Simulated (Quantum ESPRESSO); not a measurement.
Records of electronic-structure calculations.

### The valence band of KPF6 as photoemission sees it

Symmetry: R-3m, No. 166, trigonal system. The conventional cell has a = 5.147 Å, b = 5.147 Å, c = 14.010 Å, α = 90.00°, β = 90.00°, γ = 120.00°. K has 12 F at 2.93 Å nearest. P has 6 F at 1.62 Å nearest. Nearest to F lie 1 P at 1.62 Å and 2 K at 2.93 Å. Farther neighbours and most contacts between anions are not listed.

```
K P F
1.0
     2.57338    1.48574    4.67003
    -2.57338    1.48574    4.67003
     0.00000   -2.97149    4.67003
K P F
1 1 6
Direct
  0.50000 0.50000 0.50000
  0.00000 0.00000 0.00000
  0.08134 0.63705 0.08134
  0.08134 0.08134 0.63705
  0.63705 0.08134 0.08134
  0.36295 0.91866 0.91866
  0.91866 0.91866 0.36295
  0.91866 0.36295 0.91866
```

* method: DFT, LDA, plane waves, ultrasoft GBRV pseudopotentials, scalar-relativistic
* program: Quantum ESPRESSO 7.5
* settings of one run: cutoff 544.2 eV, 6×6×6 k-mesh, fd occupations, smearing width 0.02 eV, gbrv-lda-1.5, 48 bands, photon energies (21.2, 60, 250, 1486.7, 5950) eV, gaussian fwhm 0.35 eV, lorentzian fwhm at zero 0.2 eV, lorentzian slope 0.08 eV per eV, sample temperature 300 K, light unpolarised, analyser angle 54.7 deg from the beam (unpolarised) or the polarisation (linear), emission gaussian fwhm 0.8 eV, DOS method Gaussian
* cost: 14 runs, 9 min in all on 4 MPI ranks of Intel Xeon Platinum 8375C at 2.90GHz (Ice Lake), shared host (the runs of this entry)
* notes: With coarser mesh for the DOS, the gap stays within 0.02 eV. Semilocal Kohn–Sham gaps are too small as a rule.
* least gap on the mesh and the path: 7.29 eV
* strongest listed peak within 13 eV of the zero, at 1486.7 eV: 8.9 eV binding, mostly K 3p
* strongest listed peak within 13 eV of the zero, at 21.2 eV: 1.3 eV binding, mostly F 2p
* LDA: gap 7.29 eV, highest Al Kα peak within 13 eV at 8.9 eV (K 3p)
* coarse-dos: gap 7.29 eV on a coarse mesh, an upper bound, highest Al Kα peak within 13 eV at 8.9 eV (K 3p)
* volume × 0.92: gap 7.93 eV, highest Al Kα peak within 13 eV at 8.9 eV (K 3p)

KPF6 is an insulator or semiconductor at the base level (gap 7.29 eV), and its valence spectrum changes with photon energy as the shells' cross sections do. At 1486.7 eV the valence spectrum has its highest listed peaks within 13 eV at 0.2 eV (F 2p), 1.3 eV (F 2p), 3.4 eV (F 2p), 5.2 eV (mixed, F 2s leading) and 8.9 eV (K 3p), and the deeper F 2s line at 20.9 eV is higher still.

[Logs are printed without paths, hosts, clocks, repeated set-up lines and the standing remarks that a program may print on its own settings, such as how far it seeks lower states.]

[Hosts, paths, dates, database ids (printed as entryN), source tags and the programs' standing remarks are cut or masked in the printed files.]

[Maps of the electrostatic potential energy from the unnamed code leave out the sawtooth potential of an applied field or a dipole correction, so their vacuum need not be flat; work functions include it.]

[Peak lists hold at most the 14 tallest peaks of each spectrum; further lines can be left out.]
